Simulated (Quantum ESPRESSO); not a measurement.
# Angle-resolved view of monolayer Al2ZnS4, part 3 of 9

Aim: the bands that angle-resolved photoemission would see on monolayer Al2ZnS4, and the vacuum level.

Quantum ESPRESSO 7.5; DFT, PBEsol, plane waves, ultrasoft GBRV pseudopotentials, scalar-relativistic.

So far, gap on the k-mesh (eV): step 2 (the crystal that the slab is cut from) 0.365.

**4. Self-consistent run**

The self-consistent run comes first.

scf.in

```
&control
  calculation = 'scf'
  prefix = 'pes'
  outdir = './tmp'
  pseudo_dir = './pp'
  tprnfor = .true.
  tefield = .true.
  dipfield = .true.
/
&system
  ibrav = 0
  nat = 7
  ntyp = 3
  ecutwfc = 40.0
  ecutrho = 200.0
  occupations = 'smearing'
  nbnd = 34
  smearing = 'fd'
  degauss = 0.00147
  edir = 3
  emaxpos = 0.98
  eopreg = 0.04
  eamp = 0.0
/
&electrons
  conv_thr = 4.2e-08
  mixing_beta = 0.3
  electron_maxstep = 120
  mixing_mode = 'local-TF'
/
ATOMIC_SPECIES
S 32.0600 s_pbesol_v1.4.uspp.F.UPF
Al 26.9815 al_pbesol_v1.uspp.F.UPF
Zn 65.3800 zn_pbesol_v1.uspp.F.UPF
CELL_PARAMETERS angstrom
 3.684873630 0.000000000 0.000000000
 -1.842436820 3.191192690 0.000000000
 0.000000000 0.000000000 23.997146260
ATOMIC_POSITIONS crystal
S 0.000000280 -0.000000250 0.684788400
Al 0.666666960 0.333333090 0.646914420
S 0.666666860 0.333333140 0.555339270
Al 0.333333300 0.666666440 0.496899590
S -0.000000020 -0.000000180 0.451531330
Zn -0.000000390 0.000000580 0.344365590
S 0.666666330 0.333333840 0.318915390
K_POINTS automatic
12 12 1 0 0 0
```

The run is started by

```sh
> OMP_NUM_THREADS=1 mpirun -n 4 pw.x -nk 4 -in scf.in > scf.out
```

What it wrote:

```text
[banner, memory and clock lines left out]
Program PWSCF v.7.5 starts

          URL

     Presently no symmetry can be used with electric field

     G-vector sticks info

     bravais-lattice index     =            0
     lattice parameter (alat)  =       6.9634  a.u.
     unit-cell volume          =    1904.2845 (a.u.)^3
     number of atoms/cell      =            7
     number of atomic types    =            3
     number of electrons       =        50.00
     number of Kohn-Sham states=           34
     kinetic-energy cutoff     =      40.0000  Ry
     charge density cutoff     =     200.0000  Ry
     scf convergence threshold =      4.2E-08
     mixing beta               =       0.3000
     number of iterations used =            8  local-TF  mixing
     Exchange-correlation= SLA  PW   PSX  PSC
                           (   1   4  10   8   0   0   0)

     celldm(1)=   6.963402  celldm(2)=   0.000000  celldm(3)=   0.000000
     celldm(4)=   0.000000  celldm(5)=   0.000000  celldm(6)=   0.000000

     crystal axes: (cart. coord. in units of alat)
               a(1) = (   1.000000   0.000000   0.000000 )
               a(2) = (  -0.500000   0.866025   0.000000 )
               a(3) = (   0.000000   0.000000   6.512339 )

     reciprocal axes: (cart. coord. in units 2 pi/alat)
               b(1) = (  1.000000  0.577351 -0.000000 )
               b(2) = (  0.000000  1.154701  0.000000 )
               b(3) = (  0.000000 -0.000000  0.153555 )

     PseudoPot. # 1 for S  read from file:
     ./pp/s_pbesol_v1.4.uspp.F.UPF
     Pseudo is Ultrasoft + core correction, Zval =  6.0
     Generated by new atomic code, or converted to UPF format
     Using radial grid of  907 points,  6 beta functions with:
                l(1) =   0
                l(2) =   0
                l(3) =   1
                l(4) =   1
                l(5) =   2
                l(6) =   2
     Q(r) pseudized with  8 coefficients,  rinner =    1.300   1.300   1.300
                                                       1.300   1.300

     PseudoPot. # 2 for Al read from file:
     ./pp/al_pbesol_v1.uspp.F.UPF
     Pseudo is Ultrasoft + core correction, Zval =  3.0
     Generated by new atomic code, or converted to UPF format
     Using radial grid of  893 points,  3 beta functions with:
                l(1) =   0
                l(2) =   1
                l(3) =   2
     Q(r) pseudized with  8 coefficients,  rinner =    0.900   0.900   0.900
                                                       0.900   0.900

     PseudoPot. # 3 for Zn read from file:
     ./pp/zn_pbesol_v1.uspp.F.UPF
     Pseudo is Ultrasoft, Zval = 20.0
     Generated by new atomic code, or converted to UPF format
     Using radial grid of  943 points,  6 beta functions with:
                l(1) =   0
                l(2) =   0
                l(3) =   1
                l(4) =   1
                l(5) =   2
                l(6) =   2
     Q(r) pseudized with  8 coefficients,  rinner =    1.100   1.100   1.100
                                                       1.100   1.100

     atomic species   valence    mass     pseudopotential
     S                 6.00    32.06000     S ( 1.00)
     Al                3.00    26.98150     Al( 1.00)
     Zn               20.00    65.38000     Zn( 1.00)

     No symmetry found

   Cartesian axes

     site n.     atom                  positions (alat units)
         1        S      tau(   1) = (   0.0000004  -0.0000002   4.4595742  )
         2        Al     tau(   2) = (   0.5000004   0.2886748   4.2129260  )
         3        S      tau(   3) = (   0.5000003   0.2886748   3.6165576  )
         4        Al     tau(   4) = (   0.0000001   0.5773498   3.2359786  )
         5        S      tau(   5) = (   0.0000001  -0.0000002   2.9405251  )
         6        Zn     tau(   6) = (  -0.0000007   0.0000005   2.2426255  )
         7        S      tau(   7) = (   0.4999994   0.2886754   2.0768851  )

     number of k points=    74  Fermi-Dirac smearing, width (Ry)=  0.0015
                       cart. coord. in units 2pi/alat
        k(    1) = (   0.0000000   0.0000000   0.0000000), wk =   0.0138889
        k(    2) = (   0.0000000   0.0962251   0.0000000), wk =   0.0277778
        k(    3) = (   0.0000000   0.1924502   0.0000000), wk =   0.0277778
        k(    4) = (   0.0000000   0.2886753   0.0000000), wk =   0.0277778
        k(    5) = (   0.0000000   0.3849004   0.0000000), wk =   0.0277778
        k(    6) = (   0.0000000   0.4811254   0.0000000), wk =   0.0277778
        k(    7) = (   0.0000000  -0.5773505   0.0000000), wk =   0.0138889
        k(    8) = (   0.0833333   0.0481125   0.0000000), wk =   0.0277778
        k(    9) = (   0.0833333   0.1443376   0.0000000), wk =   0.0277778
        k(   10) = (   0.0833333   0.2405627   0.0000000), wk =   0.0277778
        k(   11) = (   0.0833333   0.3367878   0.0000000), wk =   0.0277778
        k(   12) = (   0.0833333   0.4330129   0.0000000), wk =   0.0277778
        k(   13) = (   0.0833333   0.5292380   0.0000000), wk =   0.0277778
        k(   14) = (   0.0833333  -0.5292380   0.0000000), wk =   0.0277778
        k(   15) = (   0.0833333  -0.4330129   0.0000000), wk =   0.0277778
        k(   16) = (   0.0833333  -0.3367878   0.0000000), wk =   0.0277778
[...]
k(   67) = (   0.4166667   0.1443376   0.0000000), wk =   0.0277778
        k(   68) = (  -0.5000000  -0.2886753   0.0000000), wk =   0.0138889
        k(   69) = (  -0.5000000  -0.1924502   0.0000000), wk =   0.0277778
        k(   70) = (  -0.5000000  -0.0962251   0.0000000), wk =   0.0277778
        k(   71) = (  -0.5000000  -0.0000000   0.0000000), wk =   0.0277778
        k(   72) = (  -0.5000000   0.0962251   0.0000000), wk =   0.0277778
        k(   73) = (  -0.5000000   0.1924502   0.0000000), wk =   0.0277778
        k(   74) = (  -0.5000000  -0.8660258   0.0000000), wk =   0.0138889

     Dense  grid:    91057 G-vectors     FFT dimensions: (  32,  32, 216)

     Smooth grid:    64893 G-vectors     FFT dimensions: (  30,  30, 192)

     Initial potential from superposition of free atoms

     starting charge      49.9950, renormalised to      50.0000

     negative rho (up, down):  4.240E-04 0.000E+00

     Adding external electric field

     Computed dipole along edir(3) :
        Dipole                0.0263 Ry au,          0.0668 Debye
        Dipole field          0.0002 Ry au,

        Potential amp.       -0.0151 Ry
        Total length         43.5341 bohr

     Starting wfcs are   37 randomized atomic wfcs

[...]
-3.6923  -2.9081  -2.5630  -2.4437  -2.0208  -1.7138  -0.2529   0.6481
     0.9943   1.4047   2.6596   3.0630   3.3263   3.6980   3.8628   4.4520
     4.8108   4.9464

          k = 0.0000 0.1925 0.0000 (  8046 PWs)   bands (ev):

  -123.7409 -78.0902 -78.0543 -78.0543 -14.9883 -14.3003 -12.8325 -11.4563
    -6.7538  -5.6350  -5.5659  -5.2117  -5.0801  -5.0225  -4.8135  -4.4399
    -3.9051  -3.6202  -2.7878  -2.7209  -2.4720  -1.6801  -0.3455  -0.1316
     0.6732   1.8749   2.6656   3.1120   3.9463   4.1268   4.1795   4.5706
     5.1203   5.3154

          k = 0.0000 0.2887 0.0000 (  8106 PWs)   bands (ev):

  -123.7409 -78.0902 -78.0543 -78.0543 -14.7326 -14.0441 -12.7151 -11.2525
    -6.8148  -5.7028  -5.6103  -5.4951  -5.2140  -5.1453  -5.0198  -4.7557
    -4.1624  -4.1595  -3.1320  -3.0051  -2.6868  -1.7390  -1.3158  -0.0665
     0.2786   1.6116   2.2521   3.2557   4.2097   4.6428   4.6930   4.9534
     5.2836   5.6828

          k = 0.0000 0.3849 0.0000 (  8128 PWs)   bands (ev):

[...]
5.7585   5.9960

          k = 0.0000 0.4811 0.0000 (  8150 PWs)   bands (ev):

[...]
5.7394   6.0623

          k = 0.0000-0.5774 0.0000 (  8148 PWs)   bands (ev):

[...]
5.6186   6.5875

          k = 0.0833 0.0481 0.0000 (  8056 PWs)   bands (ev):

[...]
4.8108   4.9464

          k = 0.0833 0.1443 0.0000 (  8083 PWs)   bands (ev):

[...]
5.1525   5.1808

          k = 0.0833 0.2406 0.0000 (  8108 PWs)   bands (ev):

[...]
5.2557   5.4964

          k = 0.0833 0.3368 0.0000 (  8133 PWs)   bands (ev):

[...]
5.5211   5.8258

          k = 0.0833 0.4330 0.0000 (  8158 PWs)   bands (ev):

[...]
5.9348   6.0515

          k = 0.0833 0.5292 0.0000 (  8154 PWs)   bands (ev):

[...]
5.8817   6.4721

          k = 0.0833-0.5292 0.0000 (  8154 PWs)   bands (ev):

[...]
k = 0.0833-0.4330 0.0000 (  8158 PWs)   bands (ev):

[...]
k = 0.0833-0.3368 0.0000 (  8133 PWs)   bands (ev):

[...]
k = 0.0833-0.2406 0.0000 (  8108 PWs)   bands (ev):

[...]
k = 0.0833-0.1443 0.0000 (  8083 PWs)   bands (ev):

[...]
k = 0.0833-0.0481 0.0000 (  8056 PWs)   bands (ev):

[...]
k = 0.1667 0.0962 0.0000 (  8046 PWs)   bands (ev):

[...]
k = 0.1667 0.1925 0.0000 (  8108 PWs)   bands (ev):

[...]
k = 0.1667 0.2887 0.0000 (  8147 PWs)   bands (ev):

[...]
k = 0.1667 0.3849 0.0000 (  8169 PWs)   bands (ev):

[...]
k = 0.1667-0.4811 0.0000 (  8165 PWs)   bands (ev):

[...]
k = 0.1667-0.3849 0.0000 (  8169 PWs)   bands (ev):

[...]
k = 0.1667-0.2887 0.0000 (  8147 PWs)   bands (ev):

[...]
k = 0.1667-0.1925 0.0000 (  8108 PWs)   bands (ev):

[...]
k = 0.1667-0.0962 0.0000 (  8046 PWs)   bands (ev):

[...]
k = 0.2500-0.4330 0.0000 (  8169 PWs)   bands (ev):

[...]
k = 0.2500-0.3368 0.0000 (  8169 PWs)   bands (ev):

[...]
k = 0.2500-0.2406 0.0000 (  8133 PWs)   bands (ev):

[...]
k = 0.2500-0.1443 0.0000 (  8106 PWs)   bands (ev):

[...]
k = 0.2500-0.0481 0.0000 (  8108 PWs)   bands (ev):

[...]
k = 0.3333-0.3849 0.0000 (  8165 PWs)   bands (ev):

[...]
k = 0.3333-0.2887 0.0000 (  8158 PWs)   bands (ev):

[...]
k = 0.3333-0.1925 0.0000 (  8128 PWs)   bands (ev):

[...]
k = 0.3333-0.0962 0.0000 (  8133 PWs)   bands (ev):

[...]
k = 0.4167 0.2406 0.0000 (  8150 PWs)   bands (ev):

[...]
k = 0.4167 0.3368 0.0000 (  8154 PWs)   bands (ev):

[...]
k = 0.4167 0.4330 0.0000 (  8159 PWs)   bands (ev):

[...]
k = 0.4167 0.5292 0.0000 (  8161 PWs)   bands (ev):

[...]
k = 0.4167 0.6255 0.0000 (  8161 PWs)   bands (ev):

[...]
k = 0.4167 0.7217 0.0000 (  8159 PWs)   bands (ev):

[...]
k = 0.4167-0.3368 0.0000 (  8154 PWs)   bands (ev):

[...]
k = 0.4167-0.2406 0.0000 (  8150 PWs)   bands (ev):

[...]
k = 0.4167-0.1443 0.0000 (  8158 PWs)   bands (ev):

[...]
k = 0.4167-0.0481 0.0000 (  8169 PWs)   bands (ev):

[...]
k = 0.4167 0.0481 0.0000 (  8169 PWs)   bands (ev):

[...]
k = 0.4167 0.1443 0.0000 (  8158 PWs)   bands (ev):

[...]
5.9349   6.0515

          k =-0.5000-0.2887 0.0000 (  8148 PWs)   bands (ev):

[...]
5.6186   6.5875

          k =-0.5000-0.1925 0.0000 (  8154 PWs)   bands (ev):

[...]
5.8817   6.4720

          k =-0.5000-0.0962 0.0000 (  8165 PWs)   bands (ev):

[...]
6.0645   6.2208

          k =-0.5000-0.0000 0.0000 (  8169 PWs)   bands (ev):

[...]
6.1003   6.1799

          k =-0.5000 0.0962 0.0000 (  8165 PWs)   bands (ev):

[...]
6.0645   6.2208

          k =-0.5000 0.1925 0.0000 (  8154 PWs)   bands (ev):

  -123.7409 -78.0902 -78.0544 -78.0543 -14.0830 -13.3828 -12.5530 -10.7914
    -7.7778  -6.8756  -5.6600  -5.4006  -5.3636  -5.1233  -5.0007  -4.8848
    -4.7946  -4.4873  -4.0038  -3.6724  -3.3233  -2.2748  -1.9402  -0.6843
     0.1465   1.1791   1.7347   2.5747   3.9191   4.5735   4.8938   5.6241
     5.8817   6.4721

          k =-0.5000-0.8660 0.0000 (  8148 PWs)   bands (ev):

  -123.7409 -78.0902 -78.0544 -78.0543 -14.0775 -13.3736 -12.5652 -10.7890
    -7.8668  -6.9507  -5.7022  -5.4165  -5.3589  -5.1110  -4.9891  -4.8071
    -4.5967  -4.4009  -4.0398  -3.6503  -3.3406  -2.1489  -1.9560  -0.4177
     0.0897   0.8511   1.4136   2.4129   3.8379   4.6318   4.7814   5.3931
     5.6186   6.5874

     the Fermi energy is     0.9575 ev

!    total energy              =    -571.06262224 Ry
     estimated scf accuracy    <       0.00000002 Ry
     smearing contrib. (-TS)   =      -0.00012749 Ry
     internal energy E=F+TS    =    -571.06249475 Ry

     The total energy is F=E-TS. E is the sum of the following terms:
     one-electron contribution =   -2332.14011192 Ry
     hartree contribution      =    1172.69408293 Ry
     xc contribution           =     -83.77251957 Ry
     ewald contribution        =     672.15493494 Ry
     electric field correction =       0.00111887 Ry

     convergence has been achieved in  23 iterations

     negative rho (up, down):  4.303E-04 0.000E+00

     Forces acting on atoms (cartesian axes, Ry/au):

     atom    1 type  1   force =     0.00000009   -0.00000013    0.00434336
     atom    2 type  2   force =     0.00000010   -0.00000029    0.00013469
     atom    3 type  1   force =     0.00000022   -0.00000015    0.00146736
     atom    4 type  2   force =     0.00000013   -0.00000006   -0.00080895
     atom    5 type  1   force =     0.00000015   -0.00000017   -0.00060010
     atom    6 type  3   force =    -0.00000082    0.00000111   -0.00327977
     atom    7 type  1   force =     0.00000012   -0.00000031   -0.00125659

     Total force =     0.005864     Total SCF correction =     0.000545

     XML data file, charge density, pseudopotentials, collected wavefunctions

                                        0.00s GPU  (    1954 calls)
[key lines of the parts left out:]
Dipole field          0.0027 Ry au,
```

The job ended after 2.6 min (4 MPI ranks of Intel Xeon Platinum 8488C (Sapphire Rapids), shared host; 11 min of CPU time).

Numbers from this step:

```yaml
free_energy: -7769.7028 eV
fermi_energy: 0.9575 eV
```

**5. Planar potential and vacuum level**

pp.x writes the bare plus Hartree potential and average.x takes its planar mean, whose flat part in the vacuum is the vacuum level.

pp.in

```
&inputpp
  prefix = 'pes'
  outdir = './tmp'
  filplot = 'v.dat'
  plot_num = 11
/
```

average.in

```
1
v.dat
1.0
400
3
3.779
```

The run is started by

```sh
> OMP_NUM_THREADS=1 pp.x -in pp.in > pp.out
> OMP_NUM_THREADS=1 average.x < average.in > average.out
```

What it wrote:

```text
[banner, memory and clock lines left out]
Program POST-PROC v.7.5 starts

          URL

     ./tmp/pes.save/

     IMPORTANT: XC functional enforced from input :
     Exchange-correlation= PBESOL
                           (   1   4  10   8   0   0   0)
     Any further DFT definition will be discarded
     Please, verify this is what you really want

     G-vector sticks info

     negative rho (up, down):  4.303E-04 0.000E+00

     Adding external electric field

     Computed dipole along edir(3) :
        Dipole                0.4118 Ry au,          1.0466 Debye
        Dipole field          0.0027 Ry au,

        Potential amp.       -0.2366 Ry
        Total length         43.5341 bohr

     Calling punch_plot, plot_num =  11

     Adding external electric field

     Computed dipole along edir(3) :
        Dipole                0.4118 Ry au,          1.0466 Debye
        Dipole field          0.0027 Ry au,

        Potential amp.       -0.2366 Ry
        Total length         43.5341 bohr

     Writing data to file  v.dat
     Message from routine chdens:
     namelist plot not found or invalid, exiting
```

Run time: 3.5 s. Hardware: 1 MPI rank.

The planar mean, electrostatic potential oscillates, so the rows of the table below give means over windows of 1 Å about each position, cut where the curve ends. Its maxima inside the range that stand out by 2 % of the span (Å: eV): 0.7: 6.58, 9.5: 3.49, 11.5: -8.47, 12.6: -5.29, 14.3: 0.396. Its minima: 7.9: -13.7, 10.9: -11.5, 11.9: -8.93, 13.3: -10.7, 16.3: -14.3.

From the Fermi level. Table of planar mean, electrostatic potential by z; means over each step:

| z (Å) | planar mean, electrostatic potential (eV) |
| --- | --- |
| 0 | 5.77 |
| 1 | 6.58 |
| 2 | 6.58 |
| 3 | 6.58 |
| 4 | 6.58 |
| 5 | 6.57 |
| 6 | 6.21 |
| 7 | -0.372 |
| 8 | -11.1 |
| 9 | 0.245 |
| 10 | 0.506 |
| 11 | -9.97 |
| 12 | -7.97 |
| 13 | -8.18 |
| 14 | -2.69 |
| 15 | -5.06 |
| 16 | -12.7 |
| 17 | -4.66 |
| 18 | 2.76 |
| 19 | 3.21 |
| 20 | 3.23 |
| 21 | 3.23 |
| 22 | 3.23 |
| 23 | 3.23 |

(Continued in part 4 of 9.)

[Logs are printed without paths, hosts, clocks, repeated set-up lines and the standing remarks that a program may print on its own settings, such as how far it seeks lower states.]

[Hosts, paths, dates, database ids (printed as entryN), source tags and the programs' standing remarks are cut or masked in the printed files.]

[Maps of the electrostatic potential energy from the unnamed code leave out the sawtooth potential of an applied field or a dipole correction, so their vacuum need not be flat; work functions include it.]
